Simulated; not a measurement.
Entries from a set of simulations; values are calculated unless marked as measured.

**TaC (Fm-3m): thermal expansion from first principles**

It takes space group Fm-3m (No. 225, cubic). The conventional cell has a = 4.440 Å, b = 4.440 Å, c = 4.440 Å, α = 90.00°, β = 90.00°, γ = 90.00°. Ta has 6 C at 2.22 Å nearest. C has 6 Ta at 2.22 Å nearest. Farther neighbours are not listed.

```
method                                           : DFT PBEsol, scalar-relativistic, plane waves, PAW; PAW set soft_1
program                                          : unnamed code
settings of one run                              : cutoff 487.2 eV, 16×16×16 k-mesh, Methfessel-Paxton occupations, smearing width 0.2 eV, search for lower states off, highest temperature 1200 K, 4×4×4 q-mesh, PAW set soft 1
cost                                             : 4 runs, 14 min in all on 8 threads of Arm Neoverse V1, shared host (the runs of this entry)
notes                                            : The database entry behind the starting cell differs from later determinations by our own check (0.1 to 0.3 % short, probably kX units). The program’s warnings: thermal expansion settings.
settings of these figures                        : PBEsol, 487.2 eV, k 16×16×16, q 4×4×4
volume expansion coefficient at 298 K            : 16.18 1e-6/K
C_P at 298 K                                     : 18.64 J/mol-atom/K
entropy at 298 K                                 : 20.77 J/mol-atom/K
isothermal bulk modulus at 298 K                 : 332.2 GPa
Grüneisen parameter at 298 K                     : 1.932
volume at 298 K                                  : 11.02 Å³/atom
principal linear expansion coefficients at 298 K : 5.392, 5.392, 5.392 1e-6/K
```

Near room temperature TaC expands by 16.2 × 10⁻⁶/K in volume by PBEsol, with C_P = 18.6 J/(mol K) per mole of atoms and B_T = 332 GPa. C_P at room temperature is 75 % of the classical 3R an atom, so the stiffest modes are still partly frozen out. In this metal the study includes the electrons' free energy, which adds a term that grows with temperature, so the heat capacities need not level off at 3R.

[Logs are printed without paths, hosts, clocks, repeated set-up lines and the standing remarks that a program may print on its own settings, such as how far it seeks lower states.]

[Hosts, paths, dates, database ids (printed as entryN), source tags and the programs' standing remarks are cut or masked in the printed files.]

[A step with changed settings may run another functional than the one named; its input shows which.]
